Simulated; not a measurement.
# TaC (Fm-3m): cost and accuracy of phonon frequencies, part 2 of 3

Aim: how much do the phonons of TaC (Fm-3m) hang on the functional and the potentials, and what does each cost?

DFT PBEsol, scalar-relativistic, plane waves, PAW (the session's first sound run).

So far. Step 3 (Tight relaxation): The forces vanish by symmetry and the pressure is 0.000 GPa, within the tolerances set. The cell now holds 10.94 Å³/atom.

The database entry behind the starting cell differs from later determinations by our own check (0.1 to 0.3 % short, probably kX units), so it need not match the best structure at ambient conditions.

## (4) Phonons at this level, spin none, level PBEsol, PAW

Phonons at the base level, against which the other rungs are read.

input.yaml

```yaml
crystal:
  lattice:
    - [0.0, 2.2197748542, 2.2197748542]
    - [2.2197748542, 0.0, 2.2197748542]
    - [2.2197748542, 2.2197748542, 0.0]
  atoms:
    - { symbol: Ta, position: [0.0, 0.0, 0.0] }
    - { symbol: C, position: [0.5, 0.5, 0.5] }
kpoints:
  mp_grid: { grid: [16, 16, 16] }
hamiltonian:
  xc: pbesol
scf:
  occupations: { method: methfessel_paxton, width: 0.2 }
output:
  eigenvalues: true
phonons:
  method: dfpt
```

Started as:

```console
$ dft run input.yaml --threads 4 --pin off --max-ram 16384MiB --backend cpu --events-out ev --progress --plain --runs-dir out
```

Numbers of over 12 decimals in the logs are rounded to 6 here.

What it wrote:

```text
[...]
Crystal: 2 atoms, lattice volume = 21.875 Å³
Basis set: ecut = 420 eV, 411 PW (Γ), exchange–correlation on 48×48×48 points (8 copies of the dense FFT grid, shifted against one another)
Bands: 13, of which v1, the nominal top of the filled ones, is band 9 counted from 1 (8 counted from 0)
Symmetry: 48 space group operations
k-points: 349 of 4096 (irreducible under 8 space group operations, time reversal used)
[...]
SCF iter   1: F=—  HF=-10054.552277 eV  |F-HF|=—  |Δ(HF+E_count)|=         —  Δρ=8.70e-3  dr2=1.97e-2  ethr=1.77e-3  ⟨swp⟩=5.1  Hψ=52789  notcnv=0  defer=49
automatic band count: the SCF goes on with 17 bands, as 13 were too few: they end inside the smearing window of the response
[...]
SCF iter   2: F=—  HF=-10054.549753 eV  |F-HF|=—  |Δ(HF+E_count)|=   2.52e-3  S|Δr|=    0.00e0  Δρ=6.10e-3  dr2=1.02e-2  ethr=1.16e-4  ⟨swp⟩=1.0  Hψ=8725  notcnv=0  defer=49
[...]
SCF iter   7: F=-10054.547270 eV  HF=-10054.547270 eV  |F-HF|=3.64e-12  |Δ(HF+E_count)|=  1.82e-11  S|Δr|=    0.00e0  Δρ=9.90e-8  dr2=6.72e-13  ethr=1.00e-12  ⟨swp⟩=9.7  Hψ=28553  notcnv=0
SCF 1 converged in 7 iterations: F = -10054.547270 eV  dr2 = 6.72e-13
[...]
DFPT response loops at Γ: preconditioner auto → Kerker (q_TF=auto, 2.616 Å⁻¹) (partly filled bands, converged f_vac=0.000); β = 1.00, the filter's whole step (`scf.mixing.beta` (0.50) is not read by the response loops under this deck's `scf.mixing.preconditioner`; to damp them name `kerker` or `kerker_dos`, under which they read `scf.mixing.beta`, and type it under 1.00, their step now; both keys bind the ground state too); Broyden in place of MSR1
SCF converged after 7 iterations
[...]
Free energy (F): -10054.547270 eV
[...]
Internal energy: -10054.550236 eV  (E = F + TS)
E sigma→0 (E₀):  -10054.548011 eV
Entropy (-TS):   0.002967 eV (1.483 meV/atom)
Fermi energy:    20.061761 eV
[...]
--- Band table (eV; the first three rows and the last of 349) ---
  k-point 0: bands = [... 5 lower, 18.7161, 18.7161, 18.7161, 19.6347, 19.6347, 19.6347, 20.7496, 20.7496, ... 4 higher]
  k-point 1: bands = [... 5 lower, 18.1255, 18.4766, 18.4766, 19.2392, 19.2392, 19.9882, 21.6063, 21.6063, ... 4 higher]
  k-point 2: bands = [... 5 lower, 17.0946, 17.6098, 17.6098, 19.3982, 19.3982, 20.4043, 22.9696, 22.9696, ... 4 higher]
  k-point 348: bands = [... 5 lower, 14.7589, 15.0645, 15.0645, 21.7284, 21.7284, 24.2770, 25.1331, 26.6281, ... 4 higher]
--- Phonons (Γ-DFPT): 2 representative perturbations + reference, on 349 of 4096 k-points (Σ response iterations 6) ---
  k mesh reduced under 8 symmetry operations, with k and −k counted as one. Each operation leaves every solved perturbation unchanged. A smaller set is not used because it would not reduce the number of displacements times k-points to solve
  ASR residual: 3.141e-5 → 0.000e0 eV/Å²; symmetrization residual: 4.540e-7 eV/Å²
  ASR residual per site (eV/Å²): 1.78e-5 3.14e-5
  Γ frequencies (cm⁻¹): 0.00 0.00 0.00 564.78 564.78 564.78
  non-analytic LO–TO correction: not included (Born effective charges unavailable; polar crystals: no LO–TO splitting at Γ)
```

The job ended after 8.4 s (4 threads of Arm Neoverse V1, shared host; peak memory 0.59 GiB; 31 s of CPU time).

Numbers from this step:

- sum-rule residual before enforcement: 3.14e-5 eV/Å²
- point group: m-3m
- highest optical mode at the zone centre (no LO-TO term): 564.8 cm⁻¹
- lowest optical zone-centre mode: 564.8 cm⁻¹

Patterns of degenerate modes are one choice out of their space. Modes at Γ, with each element's share of the kinetic energy:

```tsv
mode	frequency (cm⁻¹)	symmetry	Ta %	C %
1	0.0	acoustic	94	6
2	0.0	acoustic	94	6
3	0.0	acoustic	94	6
4	564.8	T1u	6	94
5	564.8	T1u	6	94
6	564.8	T1u	6	94
```

Displacements in mode 6 (564.8 cm⁻¹), the largest set to 1:
```
Ta1  0.00  0.00 -0.07
C2   0.00  0.00  1.00
```

Acoustic zeros apart, the lowest mode solved is real, 565 cm⁻¹.

## (5) Relaxation at the next level, spin none, level LDA, PAW

LDA is the simplest rung. It overbinds, so a smaller cell is to be expected. The cell is relaxed at this level first, starting from the base cell; the level goes from PBEsol, PAW to LDA, PAW.

This step: DFT LDA, scalar-relativistic, plane waves, PAW.

input.yaml, the sections that differ from step 4:

```yaml
hamiltonian:
  xc: lda
output:
  forces: true
  stress: true
  eigenvalues: true
relax:
  adjacent_minimum: "off"
  f_tol: 0.001
  max_steps: 60
  cell: { stress_tol: 0.01 }
# crystal, kpoints, scf: as in step 4
# phonons: removed
```

What it wrote:

```text
[...]
Crystal: 2 atoms, lattice volume = 21.875 Å³
Basis set: ecut = 420 eV, 411 PW (Γ)
Bands: 13, of which v1, the nominal top of the filled ones, is band 9 counted from 1 (8 counted from 0)
Symmetry: 48 space group operations
[...]
k-points: 145 of 4096
[...]
k-point 144: bands = [... 5 lower, 14.8857, 15.2526, 15.2526, 21.9270, 21.9270, 24.5125, 25.4362, 27.0111]
--- Relaxed structure (5 steps of the walk, 5 accepted, 2 SCFs on fresh bases) ---
[...]
cell:  # Å, volume = 21.4946 Å³
    - [0, 2.206817, 2.206817]
    - [2.206817, 0, 2.206817]
    - [2.206817, 2.206817, 0]
  atoms:
    - { symbol: Ta, position: [0, 0, 0] }
    - { symbol: C, position: [0.5, 0.5, 0.5] }
[key lines of the parts left out:]
SCF converged after 6 iterations
Free energy (F): -9926.975318 eV
Fermi energy:    20.233457 eV
P = ⅓ Tr σ = -0.0011 GPa (-0.011 kbar)
```

Run time: 5.3 s. Hardware: 4 threads; peak memory 0.34 GiB.

Relaxation path:

```tsv
step	energy less that of the first step (eV)	largest force component (eV/Å)	pressure (GPa)	volume (Å³)
1	0.0000	0.0000	-6.08	21.88
2	-0.0061	0.0000	3.78	21.28
3	-0.0081	0.0000	-0.10	21.50
4	-0.0081	0.0000	0.00	21.50
5*	-0.0073	0.0000	-0.05	21.50
6	-0.0074	0.0000	0.00	21.49
7*	-0.0074	0.0000	0.00	21.49
```

Relaxation steps marked * repeat the geometry before them on a plane-wave basis chosen anew for their cell, so energy and pressure can jump there.

Forces are held to the 48 operations that the run works with; a distortion that breaks them can't arise in this run.

```tsv
conventional cell, symmetrised	before	after	change
a (Å)	4.440	4.414	-0.6 %
b (Å)	4.440	4.414	-0.6 %
c (Å)	4.440	4.414	-0.6 %
volume (Å³/atom)	10.94	10.75	-1.7 %
```

The relaxed structure:

```cif
data_structure
_symmetry_space_group_name_H-M 'P 1'
_symmetry_Int_Tables_number 1
_cell_length_a 3.1209
_cell_length_b 3.1209
_cell_length_c 3.1209
_cell_angle_alpha 60.000
_cell_angle_beta 60.000
_cell_angle_gamma 60.000
_cell_volume 21.49
loop_
_atom_site_label
_atom_site_type_symbol
_atom_site_fract_x
_atom_site_fract_y
_atom_site_fract_z
_atom_site_occupancy
Ta1 Ta 0.00000 0.00000 0.00000 1
C2 C 0.50000 0.50000 0.50000 1
```

Numbers from this step:

| Item | Value |
| --- | --- |
| pressure | -0.001101 GPa |
| volume per atom | 10.75 Å³ |

The volume is 10.75 Å³/atom, -1.7 % against the base level.

## (6) Phonons at this level, spin none, level LDA, PAW

Phonons at this level's own cell.

input.yaml, the sections that differ from step 5:

```yaml
crystal:
  lattice:
    - [0.0, 2.206817296, 2.206817296]
    - [2.206817296, 0.0, 2.206817296]
    - [2.206817296, 2.206817296, 0.0]
  atoms:
    - { symbol: Ta, position: [0.0, 0.0, 0.0] }
    - { symbol: C, position: [0.5, 0.5, 0.5] }
output:
  eigenvalues: true
phonons:
  method: dfpt
# kpoints, hamiltonian, scf: as in step 5
# relax: removed
```

What it wrote:

```text
[...]
Crystal: 2 atoms, lattice volume = 21.495 Å³
Basis set: ecut = 420 eV, 411 PW (Γ), exchange–correlation on 48×48×48 points (8 copies of the dense FFT grid, shifted against one another)
Bands: 13, of which v1, the nominal top of the filled ones, is band 9 counted from 1 (8 counted from 0)
Symmetry: 48 space group operations
k-points: 349 of 4096 (irreducible under 8 space group operations, time reversal used)
[...]
k-point 2: bands = [... 5 lower, 17.2470, 17.7511, 17.7511, 19.5500, 19.5500, 20.5973, 23.1909, 23.1909, ... 4 higher]
  k-point 348: bands = [... 5 lower, 14.8857, 15.2526, 15.2526, 21.9270, 21.9270, 24.5125, 25.4362, 27.0111, ... 4 higher]
[...]
ASR residual: 8.293e-5 → 0.000e0 eV/Å²; symmetrization residual: 1.592e-6 eV/Å²
  ASR residual per site (eV/Å²): 8.29e-5 1.95e-5
  Γ frequencies (cm⁻¹): 0.00 0.00 0.00 573.90 573.90 573.90
[...]
[key lines of the parts left out:]
SCF converged after 7 iterations
Free energy (F): -9926.975318 eV
Fermi energy:    20.233457 eV
```

Wall time 8.2 s (4 threads); peak memory 0.58 GiB.

Patterns of degenerate modes are one choice out of their space. Modes at Γ, with each element's share of the kinetic energy:

```tsv
mode	frequency (cm⁻¹)	symmetry	Ta %	C %
1	0.0	acoustic	94	6
2	0.0	acoustic	94	6
3	0.0	acoustic	94	6
4	573.9	T1u	6	94
5	573.9	T1u	6	94
6	573.9	T1u	6	94
```

The highest optical mode at the zone centre (no LO-TO term) is 573.9 cm⁻¹, +9.1 cm⁻¹ against the base run, at a volume -1.7 % from the base.

## (7) Relaxation at the next level, spin none, level PBE, PAW

PBE is the common GGA; it tends to give cells a little large. The cell is relaxed at this level first, starting from the base cell; the level goes from PBEsol, PAW to PBE, PAW.

This step: DFT PBE, scalar-relativistic, plane waves, PAW.

input.yaml

```yaml
crystal:
  lattice:
    - [0.0, 2.2197748542, 2.2197748542]
    - [2.2197748542, 0.0, 2.2197748542]
    - [2.2197748542, 2.2197748542, 0.0]
  atoms:
    - { symbol: Ta, position: [0.0, 0.0, 0.0] }
    - { symbol: C, position: [0.5, 0.5, 0.5] }
kpoints:
  mp_grid: { grid: [16, 16, 16] }
hamiltonian:
  xc: pbe
scf:
  occupations: { method: methfessel_paxton, width: 0.2 }
output:
  forces: true
  stress: true
  eigenvalues: true
relax:
  adjacent_minimum: "off"
  f_tol: 0.001
  max_steps: 60
  cell: { stress_tol: 0.01 }
```

What it wrote:

```text
[...]
Crystal: 2 atoms, lattice volume = 21.875 Å³
Basis set: ecut = 420 eV, 411 PW (Γ), exchange–correlation on 48×48×48 points (8 copies of the dense FFT grid, shifted against one another)
Bands: 13, of which v1, the nominal top of the filled ones, is band 9 counted from 1 (8 counted from 0)
Symmetry: 48 space group operations
[...]
k-points: 145 of 4096
[...]
k-point 144: bands = [... 5 lower, 14.4973, 14.7706, 14.7706, 21.3193, 21.3193, 23.7664, 24.6074, 25.9711]
--- Relaxed structure (5 steps of the walk, 5 accepted, 2 SCFs on fresh bases) ---
[...]
cell:  # Å, volume = 22.4084 Å³
    - [0, 2.237657, 2.237657]
    - [2.237657, 0, 2.237657]
    - [2.237657, 2.237657, 0]
  atoms:
    - { symbol: Ta, position: [0, 0, 0] }
    - { symbol: C, position: [0.5, 0.5, 0.5] }
[key lines of the parts left out:]
SCF converged after 5 iterations
Free energy (F): -10184.389305 eV
Fermi energy:    19.715340 eV
P = ⅓ Tr σ = -0.0003 GPa (-0.003 kbar)
```

The job ended after 5.3 s (4 threads; peak memory 0.35 GiB; 19 s of CPU time).

The steps of the relaxation:

```tsv
step	energy less that of the first step (eV)	largest force component (eV/Å)	pressure (GPa)	volume (Å³)
1	0.0000	0.0000	8.22	21.88
2	-0.0078	0.0000	-4.18	22.70
3	-0.0122	0.0000	-0.16	22.42
4	-0.0123	0.0000	0.00	22.40
5*	-0.0134	0.0000	0.06	22.40
6	-0.0134	0.0000	0.00	22.41
7*	-0.0134	0.0000	0.00	22.41
```

Relaxation steps marked * repeat the geometry before them on a plane-wave basis chosen anew for their cell, so energy and pressure can jump there.

Forces are held to the 48 operations that the run works with; a distortion that breaks them can't arise in this run.

```tsv
conventional cell, symmetrised	before	after	change
a (Å)	4.440	4.475	+0.8 %
b (Å)	4.440	4.475	+0.8 %
c (Å)	4.440	4.475	+0.8 %
volume (Å³/atom)	10.94	11.20	+2.4 %
```

Final coordinates:

```cif
data_structure
_symmetry_space_group_name_H-M 'P 1'
_symmetry_Int_Tables_number 1
_cell_length_a 3.1645
_cell_length_b 3.1645
_cell_length_c 3.1645
_cell_angle_alpha 60.000
_cell_angle_beta 60.000
_cell_angle_gamma 60.000
_cell_volume 22.41
loop_
_atom_site_label
_atom_site_type_symbol
_atom_site_fract_x
_atom_site_fract_y
_atom_site_fract_z
_atom_site_occupancy
Ta1 Ta 0.00000 0.00000 0.00000 1
C2 C 0.50000 0.50000 0.50000 1
```

The volume is 11.20 Å³/atom, +2.4 % against the base level.

## (8) Phonons at this level, spin none, level PBE, PAW

Phonons at this level's own cell.

input.yaml, the sections that differ from step 7:

```yaml
crystal:
  lattice:
    - [0.0, 2.237656607, 2.237656607]
    - [2.237656607, 0.0, 2.237656607]
    - [2.237656607, 2.237656607, 0.0]
  atoms:
    - { symbol: Ta, position: [0.0, 0.0, 0.0] }
    - { symbol: C, position: [0.5, 0.5, 0.5] }
output:
  eigenvalues: true
phonons:
  method: dfpt
# kpoints, hamiltonian, scf: as in step 7
# relax: removed
```

What it wrote:

```text
[...]
Crystal: 2 atoms, lattice volume = 22.408 Å³
Basis set: ecut = 420 eV, 411 PW (Γ), exchange–correlation on 48×48×48 points (8 copies of the dense FFT grid, shifted against one another)
Bands: 13, of which v1, the nominal top of the filled ones, is band 9 counted from 1 (8 counted from 0)
Symmetry: 48 space group operations
k-points: 349 of 4096 (irreducible under 8 space group operations, time reversal used)
[...]
k-point 2: bands = [... 5 lower, 16.7980, 17.3019, 17.3019, 19.0797, 19.0797, 20.0233, 22.5224, 22.5224, ... 4 higher]
  k-point 348: bands = [... 5 lower, 14.4973, 14.7706, 14.7706, 21.3193, 21.3193, 23.7664, 24.6074, 25.9711, ... 4 higher]
[...]
ASR residual: 1.991e-4 → 0.000e0 eV/Å²; symmetrization residual: 3.211e-7 eV/Å²
  ASR residual per site (eV/Å²): 1.99e-4 1.55e-4
  Γ frequencies (cm⁻¹): 0.00 0.00 0.00 541.51 541.51 541.51
[...]
[key lines of the parts left out:]
SCF converged after 7 iterations
Free energy (F): -10184.389305 eV
Fermi energy:    19.715340 eV
```

It took 8.3 s on 4 threads; peak memory 0.6 GiB; 31 s of CPU time.

The highest optical mode at the zone centre (no LO-TO term) is 541.5 cm⁻¹, -23.3 cm⁻¹ against the base run, at a volume +2.4 % from the base.

## (9) Relaxation at the next level, spin none, level PBE+D3(BJ), PAW

PBE is the common GGA; it tends to give cells a little large. A dispersion correction is added, which pulls weakly bound parts together and so changes the cell and the soft modes. The cell is relaxed at this level first, starting from the base cell; the level goes from PBEsol, PAW to PBE+D3(BJ), PAW. More than one thing changes, so a shift can't be laid on one alone.

This step: DFT PBE+D3(BJ), scalar-relativistic, plane waves, PAW.

input.yaml

```yaml
crystal:
  lattice:
    - [0.0, 2.2197748542, 2.2197748542]
    - [2.2197748542, 0.0, 2.2197748542]
    - [2.2197748542, 2.2197748542, 0.0]
  atoms:
    - { symbol: Ta, position: [0.0, 0.0, 0.0] }
    - { symbol: C, position: [0.5, 0.5, 0.5] }
kpoints:
  mp_grid: { grid: [16, 16, 16] }
hamiltonian:
  xc: pbe
  dispersion: d3bj
scf:
  occupations: { method: methfessel_paxton, width: 0.2 }
output:
  forces: true
  stress: true
  eigenvalues: true
relax:
  adjacent_minimum: "off"
  f_tol: 0.001
  max_steps: 60
  cell: { stress_tol: 0.01 }
```

What it wrote:

```text
[...]
Crystal: 2 atoms, lattice volume = 21.875 Å³
Basis set: ecut = 420 eV, 411 PW (Γ), exchange–correlation on 48×48×48 points (8 copies of the dense FFT grid, shifted against one another)
Bands: 13, of which v1, the nominal top of the filled ones, is band 9 counted from 1 (8 counted from 0)
Symmetry: 48 space group operations
[...]
k-points: 145 of 4096
[...]
k-point 144: bands = [... 5 lower, 14.8586, 15.1615, 15.1615, 21.8088, 21.8088, 24.3505, 25.2286, 26.6520]
--- Relaxed structure (3 steps of the walk, 3 accepted, 1 SCFs on fresh bases) ---
[...]
cell:  # Å, volume = 21.9457 Å³
    - [0, 2.222148, 2.222148]
    - [2.222148, 0, 2.222148]
    - [2.222148, 2.222148, 0]
  atoms:
    - { symbol: Ta, position: [0, 0, 0] }
    - { symbol: C, position: [0.5, 0.5, 0.5] }
[key lines of the parts left out:]
SCF converged after 5 iterations
Free energy (F): -10185.306276 eV
Fermi energy:    20.161860 eV
P = ⅓ Tr σ = 0.0058 GPa (0.058 kbar)
```

Wall time 3.1 s (4 threads); peak memory 0.35 GiB; 11 s of CPU time.

Relaxation path:

```tsv
step	energy less that of the first step (eV)	largest force component (eV/Å)	pressure (GPa)	volume (Å³)
1	0.0000	0.0000	1.10	21.88
2	0.0000	0.0000	-0.61	21.98
3	-0.0001	0.0000	0.00	21.95
4*	-0.0002	0.0000	0.01	21.95
```

Relaxation steps marked * repeat the geometry before them on a plane-wave basis chosen anew for their cell, so energy and pressure can jump there.

The run keeps the 48 symmetry operations that it works with, so distortions that break them were not tested.

```tsv
conventional cell, symmetrised	before	after	change
a (Å)	4.440	4.444	+0.1 %
b (Å)	4.440	4.444	+0.1 %
c (Å)	4.440	4.444	+0.1 %
volume (Å³/atom)	10.94	10.97	+0.3 %
```

Final coordinates:

```cif
data_structure
_symmetry_space_group_name_H-M 'P 1'
_symmetry_Int_Tables_number 1
_cell_length_a 3.1426
_cell_length_b 3.1426
_cell_length_c 3.1426
_cell_angle_alpha 60.000
_cell_angle_beta 60.000
_cell_angle_gamma 60.000
_cell_volume 21.95
loop_
_atom_site_label
_atom_site_type_symbol
_atom_site_fract_x
_atom_site_fract_y
_atom_site_fract_z
_atom_site_occupancy
Ta1 Ta 0.00000 0.00000 0.00000 1
C2 C 0.50000 0.50000 0.50000 1
```

The volume is 10.97 Å³/atom, +0.3 % against the base level.

The cell grew by 0.3 % in volume.

## (10) Phonons at this level, spin none, level PBE+D3(BJ), PAW

Phonons at this level's own cell.

input.yaml, the sections that differ from step 9:

```yaml
crystal:
  lattice:
    - [0.0, 2.2221483623, 2.2221483623]
    - [2.2221483623, 0.0, 2.2221483623]
    - [2.2221483623, 2.2221483623, 0.0]
  atoms:
    - { symbol: Ta, position: [0.0, 0.0, 0.0] }
    - { symbol: C, position: [0.5, 0.5, 0.5] }
output:
  eigenvalues: true
phonons:
  method: dfpt
# kpoints, hamiltonian, scf: as in step 9
# relax: removed
```

What it wrote:

```text
[...]
Crystal: 2 atoms, lattice volume = 21.946 Å³
Basis set: ecut = 420 eV, 411 PW (Γ), exchange–correlation on 48×48×48 points (8 copies of the dense FFT grid, shifted against one another)
Bands: 13, of which v1, the nominal top of the filled ones, is band 9 counted from 1 (8 counted from 0)
Symmetry: 48 space group operations
k-points: 349 of 4096 (irreducible under 8 space group operations, time reversal used)
[...]
ASR residual: 2.109e-4 → 0.000e0 eV/Å²; symmetrization residual: 4.248e-7 eV/Å²
  pairwise dispersion correction: d3bj (s6 = 1.0, s8 = 0.7875, a1 = 0.4289, a2_bohr = 4.4407), with the weights of each atom's references fixed at the reference crystal's, and the forces and stress that the weights' published response gives there kept as a pressure on the atom's counted neighbours (hamiltonian.dispersion)
  ASR residual per site (eV/Å²): 2.11e-4 1.04e-4
  Γ frequencies (cm⁻¹): 0.00 0.00 0.00 564.23 564.23 564.23
[...]
[key lines of the parts left out:]
SCF converged after 7 iterations
Free energy (F): -10185.306276 eV
Fermi energy:    20.161860 eV
```

Elapsed: 8.2 s, on 4 threads; peak memory 0.59 GiB; 30 s of CPU time.

The highest optical mode at the zone centre (no LO-TO term) is 564.2 cm⁻¹, -0.5 cm⁻¹ against the base run, at a volume +0.3 % from the base.

(Part 2 of 3 ends here.)

[Logs are printed without paths, hosts, clocks, repeated set-up lines and the standing remarks that a program may print on its own settings, such as how far it seeks lower states.]

[Hosts, paths, dates, database ids (printed as entryN), source tags and the programs' standing remarks are cut or masked in the printed files.]
